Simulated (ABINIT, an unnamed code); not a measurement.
# Ba2H3I (P-3m1): Bethe-Salpeter spectra with ABINIT, part 2 of 2

Wanted: excitons and ε₂ of Ba2H3I (P-3m1), with cost.

ABINIT 10.8.3.22 (patched build) and the unnamed code; LDA and many-body steps on it, plane waves. Known limits of the many-body steps: not at the basis limit; no spin-orbit coupling; coarse k mesh; bindings not settled in the k mesh.

So far. Step 13 (Empty states on the mesh, 3×3×2 mesh, 33 bands): On this mesh the gap is 2.435 eV.

## Step 14: Denser, shifted k mesh (3×3×2)

This step: Bethe-Salpeter equation on LDA with a scissors shift, plane waves, norm-conserving pseudopotentials.

run.abi

```
acell 3*1.0 Angstrom
rprim 
  4.536403231722 0.000000000020 0.000000000000
  -2.268201615878 3.928640440471 0.000000000000
  0.000000000000 0.000000000000 8.119554120000
ntypat 3
znucl 56 1 53
natom 6
typat 1 1 2 2 2 3
xred 
  0.666666666667 0.333333333333 0.684719380000
  0.333333333333 0.666666666667 0.315280620000
  0.666666666667 0.333333333333 0.356100520000
  0.333333333333 0.666666666667 0.643899480000
  0.000000000000 0.000000000000 0.500000000000
  0.000000000000 0.000000000000 0.000000000000
pp_dirpath "pseudos"
pseudos "Ba.upf, H.upf, I.upf"
ecut 31
ngkpt 3 3 2
nshiftk 1
shiftk 0.11 0.21 0.31
kptopt 3
chksymbreak 0
istwfk *1
occopt 1
irdwfk 1
optdriver 99
bs_calctype 1
mbpt_sciss 1.567 eV
bs_loband 10
nband 28
bs_exchange_term 1
bs_coulomb_term 21
bs_coupling 0
bs_algorithm 2
bs_freq_mesh 0 10 0.1 eV
zcut 0.15 eV
ecuteps 3
ecutwfn 15.5
inclvkb 2
mdf_epsinf 4.7
irdden 1
bs_haydock_niter 300
bs_haydock_tol -0.02 0
indata_prefix "in"
outdata_prefix "out"
tmpdata_prefix "tmp"
```

Started as:

```
$ abinit run.abi > log
```

This step gave:

```
direct gap of the transition levels : 4.340 eV
transitions in the window           : 1404
Coulomb term of one mesh cell       : 0.6321 eV
```

The ε₂ has structure finer than the step of the table below, so its rows give means over 0.5 eV, whole bins alone (the curve runs from 0 to 10 eV). Peaks (eV: height): BSE 3.70: 3.97, 5.80: 9.81; no electron-hole interaction 4.40: 3.39, 6.60: 8.47; Kohn-Sham, no shift 2.80: 3.25, 5.00: 8.51.

Mean over the three Cartesian directions of q; broadening 0.15 eV; transition window only. Limits: finite bands, cutoff and mesh; no spin-orbit coupling; coarse k mesh; exciton not shown settled in the k mesh. The ε₂ by photon energy; means over each step:

```tsv
photon energy (eV)	BSE	no electron-hole interaction	Kohn-Sham, no shift
0.5	0.0153	0.00949	0.0251
1.0	0.0326	0.0199	0.0564
1.5	0.0551	0.0322	0.107
2.0	0.0893	0.0486	0.228
2.5	0.154	0.0728	1.09
3.0	0.342	0.115	2.69
3.5	1.96	0.216	1.66
4.0	2.90	0.831	3.16
4.5	2.08	2.75	5.60
5.0	5.14	1.68	7.54
5.5	7.89	2.90	6.21
6.0	7.89	5.26	6.10
6.5	5.21	7.51	5.05
7.0	4.40	6.28	4.55
7.5	4.12	6.16	3.65
8.0	3.82	5.21	2.80
8.5	2.69	4.62	2.44
9.0	2.04	3.75	2.14
9.5	1.97	2.93	1.67
```

## Step 15: First band above the last

Changes to run.abi since step 14:

```diff
@@ -19,6 +19,6 @@
 ecut 31
-ngkpt 3 3 2
+ngkpt 3 3 1
 nshiftk 1
-shiftk 0.11 0.21 0.31
-kptopt 3
+shiftk 0 0 0
+kptopt 1
 chksymbreak 0
@@ -30,17 +30,14 @@
 mbpt_sciss 1.567 eV
-bs_loband 10
-nband 28
+bs_loband 18
+nband 23
 bs_exchange_term 1
-bs_coulomb_term 21
+bs_coulomb_term 11
 bs_coupling 0
-bs_algorithm 2
-bs_freq_mesh 0 10 0.1 eV
+bs_algorithm 1
+bs_freq_mesh 0 7 0.05 eV
 zcut 0.15 eV
-ecuteps 3
+ecuteps 3.6
 ecutwfn 15.5
 inclvkb 2
-mdf_epsinf 4.7
-irdden 1
-bs_haydock_niter 300
-bs_haydock_tol -0.02 0
+irdscr 1
 indata_prefix "in"
```

Started as:

```
$ abinit run.abi > log
```

The run stopped with an error.

The program's words: Wrong number of transitions: my_hsize= 0

The fault put into this input: a window without a filled band.

## Step 16: The runs together

```tsv
run	mesh	transitions	broadening (eV)	direct gap (eV)	lowest state (eV)	binding (eV)	mesh cell's term (eV)	tallest peak (eV)	height
excitons	3×3×1	648	0.15	4.039	3.428	0.611	0.757	5.60	9.40
triplet (no exchange term)	3×3×1	360	0.15	4.039	3.398	0.641	0.757	-	-
beyond Tamm-Dancoff	3×3×1	360	0.15	4.039	3.430	0.609	0.757	3.50	8.71
RPA with local fields (no direct term)	3×3×1	648	0.15	4.039	-	-	-	8.00	8.96
model screening	3×3×1	648	0.15	4.039	-	-	0.796	3.50	8.86
denser, shifted k mesh (3×3×2)	3×3×2	1404	0.15	4.340	-	-	0.632	5.80	9.81
denser, shifted k mesh (3×3×2)	3×3×2	1404	0.15	4.340	-	-	0.632	5.80	9.81
```

## Step 17: Summary of results

```
excitons                               : lowest state 3.428 eV (not settled in the k mesh)
triplet (no exchange term)             : lowest state 3.398 eV (not settled in the k mesh)
beyond Tamm-Dancoff                    : lowest state 3.430 eV (not settled in the k mesh)
RPA with local fields (no direct term) : tallest peak 8.0 eV
model screening                        : tallest peak 3.5 eV
denser, shifted k mesh (3×3×2)         : tallest peak 5.8 eV
denser, shifted k mesh (3×3×2)         : tallest peak 5.8 eV
```

**Reading.** On the 3×3×1 mesh the lowest exciton lies at 3.428 eV, 0.611 eV below the direct gap; one cell of the mesh carries a screened Coulomb term of 0.76 eV by a cubic estimate, rough for this lattice, so this binding is not shown settled. That state is dark or weak; the first strong one lies at 3.522 eV. Bindings below are those of the lowest state. Triplet (no exchange term), against «excitons (3×3×1)»: the lowest state moves by −0.029 eV (keys changed: bs_loband, nband, bs_exchange_term and bs_freq_mesh). Triplets are dark. Beyond Tamm-Dancoff, against «excitons (3×3×1)»: the lowest state stays within 0.01 eV (keys changed: bs_loband, nband, bs_coupling and bs_freq_mesh). RPA with local fields (no direct term), against «excitons (3×3×1)»: the tallest peak goes from 5.60 eV to 8.00 eV (keys changed: bs_coulomb_term, bs_algorithm, bs_haydock_niter and bs_haydock_tol). Model screening, against «excitons (3×3×1)»: the tallest peak goes from 5.60 eV to 3.50 eV (keys changed: bs_coulomb_term, bs_algorithm, irdscr, mdf_epsinf, irdden, bs_haydock_niter and bs_haydock_tol). Denser, shifted k mesh (3×3×2), against «model screening (3×3×1)»: the tallest peak goes from 3.50 eV to 5.80 eV (keys changed: ngkpt, shiftk, kptopt, nband, ecuteps and the band window). Denser, shifted k mesh (3×3×2), against «denser, shifted k mesh (3×3×2)»: the tallest peak stays. For «beyond Tamm-Dancoff» the program prints the energy to 0.01 eV alone, so further digits and smaller shifts mean nothing. A rigid shift treats all transitions alike. In the G0W0 table the openings from the upper filled bands to the empty bands at the same k run from +1.48 to +1.75 eV (median +1.66), where the shift is +1.57 eV, so peaks stand off by such differences. Lines within a few meV of each other can be one level split by numerical noise, or distinct levels. Screening is static and electronic alone, and only transitions inside the band window count. The 3×3×1 mesh is coarse for this cell, which bears on the long-range parts of exchange and screening. The many-body steps are scalar-relativistic: spin-orbit coupling is not in them.

[Paths, hosts, dates, memory and timing lines, banners, echoed tables and standing remarks are left out of the program output.]

[Logs are printed without paths, hosts, clocks, repeated set-up lines and the standing remarks that a program may print on its own settings, such as how far it seeks lower states.]

[Runs of the session that timed out or met a known fault of the program may be left out.]

[Hosts, paths, dates, database ids (printed as entryN), source tags and the programs' standing remarks are cut or masked in the printed files.]

[G0W0 gaps are taken among the corrected bands and points alone; a level outside them can change the order at an edge.]

[Where the unnamed code stands beside ABINIT at settings called matched, ABINIT's density can come from a denser mesh and the files from another edition; pairs whose starting gaps differed by over 0.03 eV were left out, so agreement reads better than it is.]
